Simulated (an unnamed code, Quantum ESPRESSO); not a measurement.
## K2Te (Fm-3m): the LO frequency by hand

How high does the longitudinal optical mode of K2Te (Fm-3m) lie, given the transverse one, the Born charge and ε∞?

Main program and level: Quantum ESPRESSO 7.5; DFT LDA, scalar-relativistic, plane waves, PseudoDojo norm-conserving pseudopotentials.

The database entry behind the starting cell differs from later determinations by our own check (0.1 to 0.3 % short, probably kX units), so it need not match the best structure at ambient conditions.

## 1. The relaxed structure

Symmetry: Fm-3m, No. 225, cubic system. Conventional cell: a = 7.921 Å, b = 7.921 Å, c = 7.921 Å, α = 90.00°, β = 90.00°, γ = 90.00°. Nearest to K lie 4 Te at 3.43 Å. Nearest to Te lie 8 K at 3.43 Å. Farther neighbours and most contacts between anions are not listed.

As a file:

```
CELL_PARAMETERS angstrom
-3.96043 0.00000 3.96043
0.00000 3.96043 3.96043
-3.96043 3.96043 0.00000
ATOMIC_POSITIONS crystal
K 0.75000 0.75000 0.75000
K 0.25000 0.25000 0.25000
Te 0.00000 0.00000 0.00000
```

This is the cell after its relaxation at this level of theory, not the database cell from which that began.

## 2. What the response run gave

A linear-response run on the relaxed cell, with the response to an electric field; only its zone-centre results are used. Cutoff 68 Ry, k mesh 6×6×6.

Output:

```text
[banners, grids, parts of the stress and lines that vanish by symmetry left out]
Program PHONON v.7.5
     Reading xml data from directory:

[...]
Exchange-correlation= PW
                           (   1   4   0   0   0   0   0)
[...]
kinetic-energy cut-off    =      68.0000  Ry
     charge density cut-off    =     272.0000  Ry
     convergence threshold     =      1.0E-18
[...]
Exchange-correlation= PW
                           (   1   4   0   0   0   0   0)
[...]
q = (   0.0000000   0.0000000   0.0000000 )
     49 Sym.Ops. (with q -> -q+G )
     G cutoff =  771.8309  (  63375 G-vectors)     FFT grid: ( 60, 60, 60)
     number of k points=    16
[...]
Mode symmetry, O_h (m-3m)  point group:
[...]
Dielectric constant
[...]
End of electric fields calculation
          Dielectric constant in cartesian axis
          (       3.629949140       0.000000000       0.000000000 )
          (       0.000000000       3.629949140      -0.000000000 )
          (       0.000000000      -0.000000000       3.629949140 )
          Effective charges (d Force / dE) in cartesian axis without acoustic sum rule applied (asr)
           atom    1  K     Mean Z*:        0.92756
      Ex  (        0.92756       -0.00000        0.00000 )
      Ey  (        0.00000        0.92756        0.00000 )
      Ez  (       -0.00000        0.00000        0.92756 )
           atom    2  K     Mean Z*:        0.92756
      Ex  (        0.92756       -0.00000       -0.00000 )
      Ey  (       -0.00000        0.92756       -0.00000 )
      Ez  (       -0.00000       -0.00000        0.92756 )
           atom    3  Te    Mean Z*:       -1.85986
      Ex  (       -1.85986       -0.00000        0.00000 )
      Ey  (       -0.00000       -1.85986        0.00000 )
      Ez  (       -0.00000        0.00000       -1.85986 )
          Effective charges Sum: Mean:       -0.00474
[...]
Effective charges (d Force / dE) in cartesian axis with asr applied:
           atom    1  K     Mean Z*:        0.92914
[...]
atom    2  K     Mean Z*:        0.92914
[...]
atom    3  Te    Mean Z*:       -1.85828
[...]
Representation #   1 modes #   1   2   3
[...]
End of self-consistent calculation
     Convergence has been achieved
     Representation #   2 modes #   4   5   6
[...]
End of self-consistent calculation
     Convergence has been achieved
     Representation #   3 modes #   7   8   9
[...]
End of self-consistent calculation
     Convergence has been achieved
[...]
Dielectric constant in cartesian axis
          (       3.629949140       0.000000000       0.000000000 )
          (       0.000000000       3.629949140      -0.000000000 )
          (       0.000000000      -0.000000000       3.629949140 )
          Effective charges (d Force / dE) in cartesian axis without acoustic sum rule applied (asr)
           atom    1  K     Mean Z*:        0.92756
      Ex  (        0.92756       -0.00000        0.00000 )
      Ey  (        0.00000        0.92756        0.00000 )
      Ez  (       -0.00000        0.00000        0.92756 )
           atom    2  K     Mean Z*:        0.92756
      Ex  (        0.92756       -0.00000       -0.00000 )
      Ey  (       -0.00000        0.92756       -0.00000 )
      Ez  (       -0.00000       -0.00000        0.92756 )
           atom    3  Te    Mean Z*:       -1.85986
      Ex  (       -1.85986       -0.00000        0.00000 )
      Ey  (       -0.00000       -1.85986        0.00000 )
      Ez  (       -0.00000        0.00000       -1.85986 )
          Effective charges Sum: Mean:       -0.00474
[...]
Effective charges (d Force / dE) in cartesian axis with asr applied:
           atom    1  K     Mean Z*:        0.92914
[...]
atom    2  K     Mean Z*:        0.92914
[...]
atom    3  Te    Mean Z*:       -1.85828
[...]
q = (    0.000000000   0.000000000   0.000000000 )
[...]
freq (    1) =      -0.052183 [THz] =      -1.740638 [cm-1]
     freq (    2) =      -0.052183 [THz] =      -1.740638 [cm-1]
     freq (    3) =      -0.052183 [THz] =      -1.740638 [cm-1]
     freq (    4) =       3.445866 [THz] =     114.941714 [cm-1]
     freq (    5) =       3.445866 [THz] =     114.941714 [cm-1]
     freq (    6) =       3.445866 [THz] =     114.941714 [cm-1]
     freq (    7) =       3.528467 [THz] =     117.696988 [cm-1]
     freq (    8) =       3.528467 [THz] =     117.696988 [cm-1]
     freq (    9) =       3.528467 [THz] =     117.696988 [cm-1]
[...]
Mode symmetry, O_h (m-3m)  point group:
     freq (   1-   3) =         -1.7  [cm-1]   --> T_1u G_15  G_4- I
     freq (   4-   6) =        114.9  [cm-1]   --> T_1u G_15  G_4- I
     freq (   7-   9) =        117.7  [cm-1]   --> T_2g G_25' G_5+ R

   JOB DONE.
```

| quantity | value |
| --- | --- |
| cell volume Ω (Å³) | 124.239 |
| mass of K (u) | 39.098 |
| mass of Te (u) | 127.600 |
| Born charge of K, raw (e) | 0.928 |
| Born charge of Te, raw (e) | -1.860 |
| ε∞ | 3.630 |
| ω(TO) after the sum rule (cm⁻¹) | 115.0 |

## 3. The calculation

The charges must sum to zero over the cell; taking off their mean, -0.002 e, leaves Z* = -1.858 e on Te. In the polar mode Te moves against the two K, so the reduced mass is μ = 127.60 × 78.20 / 205.80 = 48.484 u.

A longitudinal wave builds up a field that adds to the restoring force: ω(LO)² = ω(TO)² + 4π Z*² / (μ Ω ε∞), in Hartree atomic units. With μ = 88381 electron masses and Ω = 838.41 bohr³ the second term is 1.6134e-07 Ha², or 7772 cm⁻² (1 Ha = 219474.6 cm⁻¹).

So ω(LO) = √(13214 + 7772) = 144.9 cm⁻¹, and by the Lyddane-Sachs-Teller relation ε₀ = ε∞ (ω(LO)/ω(TO))² = 5.76.

## 4. Check against the program

The analysis program adds the same non-analytic term to the full matrix, here for q along (1 0 0).

Output:

```text
[banners, grids, parts of the stress and lines that vanish by symmetry left out]
[banner, memory and clock lines left out]
Program DYNMAT v.7.5

     Reading Dynamical Matrix from file g.dyn
     ...Force constants read
     ...epsilon and Z* read

     Polarizability (A^3 units)
     multiply by 0.532864 for Clausius-Mossotti correction
        26.001320    0.000000    0.000000
         0.000000   26.001320   -0.000000
         0.000000   -0.000000   26.001320

     IR activities are in (D/A)^2/amu units

# mode   [cm-1]    [THz]      IR
    1     -0.00   -0.0000    0.0000
    2     -0.00   -0.0000    0.0000
[...]
8    117.71    3.5288    0.0000
    9    144.86    4.3429    1.6432

[end of the log left out, with the tail of the file of modes that dynmat.x writes under the same name]
```

ε₀ comes from the program's run without a direction of q.

| quantity | by hand | program |
| --- | --- | --- |
| ω(LO) (cm⁻¹) | 144.9 | 144.9 |
| ε₀ | 5.76 | 5.76 |

## 5. Results

| Item | Value |
| --- | --- |
| TO mode | 115.0 cm⁻¹ |
| LO mode | 144.9 cm⁻¹ |
| static dielectric constant | 5.765 |

In words: The LO mode of K2Te (Fm-3m) lies at 145 cm⁻¹, 30 cm⁻¹ above the TO mode; the formula meets the program within 0.1 cm⁻¹, as it must for a cubic crystal with one polar mode. ω(LO)² − ω(TO)² goes with Z*²/ε∞: an error of 5 % in ε∞ would move the LO mode by 1.3 cm⁻¹, and semilocal functionals tend to overestimate ε∞. These are harmonic values at zero temperature, at the volume of this functional, for the structure held cubic; stability elsewhere in the zone is no part of this calculation.

Wall times in the study that this comes from, which may hold more runs than are used here (LDA, K2Te, 3 atoms, k-mesh 6×6×6, cutoff 68 Ry), on shared hosts:

| program | run | hardware | runs | wall time |
| --- | --- | --- | --- | --- |
| Quantum ESPRESSO's pw.x | SCF | 4 MPI ranks of Arm Neoverse V2 | 1 | 14 s |
| Quantum ESPRESSO's ph.x | phonons by linear response | 4 MPI ranks of Arm Neoverse V2 | 1 | 6.3 min |
| Quantum ESPRESSO's dynmat.x | zone-centre modes, IR and Raman | 1 thread of Arm Neoverse V2 | 2 | 0.47 s each |

Each time is that of one step. Some steps read the files of earlier runs, which need not all be listed here.

[Host names and launcher messages were left out of these logs when they were recorded.]

[Logs are printed without paths, hosts, clocks, repeated set-up lines and the standing remarks that a program may print on its own settings, such as how far it seeks lower states.]

[Hosts, paths, dates, database ids (printed as entryN), source tags and the programs' standing remarks are cut or masked in the printed files.]
